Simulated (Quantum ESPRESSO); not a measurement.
**BP (F-43m): phonons by linear response**

It takes space group F-43m (No. 216, cubic). The conventional cell has a = 4.487 Å, b = 4.487 Å, c = 4.487 Å, α = 90.00°, β = 90.00°, γ = 90.00°. Nearest to B lie 4 P at 1.94 Å. Nearest to P lie 4 B at 1.94 Å. Farther neighbours are not listed.

```
CELL_PARAMETERS angstrom
-2.24355 0.00000 2.24355
0.00000 2.24355 2.24355
-2.24355 2.24355 0.00000
ATOMIC_POSITIONS crystal
B 0.00000 0.00000 0.00000
P 0.25000 0.25000 0.25000
```

| Quantity | Value |
| --- | --- |
| method | DFT LDA, scalar-relativistic, plane waves, PseudoDojo norm-conserving pseudopotentials |
| program | Quantum ESPRESSO 7.5 |
| settings of one run | cutoff 76 Ry, 12×12×12 k-mesh, fixed occupations, response threshold 1.00e-18, field response on, 4×4×4 q-mesh |
| notes | These are harmonic frequencies at zero temperature: anharmonic shifts and linewidths and thermal expansion are left out. |
| space group after relaxation | F-43m |
| volume per atom | 11.3 Å³ |
| gap on the k-mesh | 1.16 eV |
| highest optical zone-centre mode (no LO-TO term) | 821.2 cm⁻¹ |
| highest mode moved by the LO-TO term | 828.6 cm⁻¹ |
| mean high-frequency dielectric constant | 9.16 |
| largest Born charge in size (third of the trace) | 0.645 e |
| mean static dielectric constant | 9.33 |
| q mesh | 4×4×4 |
| lowest mode on the q mesh (acoustic ones at the zone centre apart) | 179.0 cm⁻¹ |
| zero-point energy per atom | 102.9 meV |
| heat capacity at 300 K | 14.5 J/(mol atoms K) |
| vibrational entropy at 300 K | 9.84 J/(mol atoms K) |
| imaginary modes on the q mesh | none |

BP (F-43m) is dynamically stable on the 4×4×4 mesh; its spectrum reaches 829 cm⁻¹. At the LDA level the optical modes of BP (F-43m) at the zone centre (no LO-TO term) lie at 821 cm⁻¹.

Wall times in the study that this comes from, which may hold more runs than are used here (LDA, BP, 2 atoms), on shared hosts:

| program | run | k-mesh | cutoff | q-mesh | hardware | runs | wall time |
| --- | --- | --- | --- | --- | --- | --- | --- |
| Quantum ESPRESSO's pw.x | SCF | 6×6×6 | 76 Ry | – | 4 MPI ranks of Arm Neoverse V2 | 1 | 1.7 s |
| Quantum ESPRESSO's pw.x | cell relaxation | 10×10×10 | 91 Ry | – | 4 MPI ranks of Arm Neoverse V2 | 1 | 16 s |
| Quantum ESPRESSO's pw.x | SCF | 12×12×12 | 76 Ry | – | 4 MPI ranks of Arm Neoverse V2 | 1 | 5.2 s |
| Quantum ESPRESSO's ph.x | phonons by linear response | 12×12×12 | 76 Ry | 4×4×4 | 4 MPI ranks of Arm Neoverse V2 | 1 | 41 min |
| Quantum ESPRESSO's q2r.x | real-space force constants | 12×12×12 | 76 Ry | 4×4×4 | 1 thread of Arm Neoverse V2 | 1 | 0.54 s |
| Quantum ESPRESSO's matdyn.x | phonon dispersion | 12×12×12 | 76 Ry | 4×4×4 | 1 thread of Arm Neoverse V2 | 2 | 0.54 to 0.55 s each |
| Quantum ESPRESSO's matdyn.x | phonon density of states | 12×12×12 | 76 Ry | 4×4×4 | 1 thread of Arm Neoverse V2 | 1 | 8.1 s |
| Quantum ESPRESSO's dynmat.x | zone-centre modes, IR and Raman | 12×12×12 | 76 Ry | – | 1 thread of Arm Neoverse V2 | 2 | 0.54 to 0.55 s each |
| Quantum ESPRESSO's dynmat.x | zone-centre modes, IR and Raman (altered settings) | 12×12×12 | 76 Ry | – | 1 thread of Arm Neoverse V2 | 1 | 0.54 s |

Each time is that of one step. Some steps read the files of earlier runs, which need not all be listed here.

[Host names and launcher messages were left out of these logs when they were recorded.]

[Logs are printed without paths, hosts, clocks, repeated set-up lines and the standing remarks that a program may print on its own settings, such as how far it seeks lower states.]

[Hosts, paths, dates, database ids (printed as entryN), source tags and the programs' standing remarks are cut or masked in the printed files.]
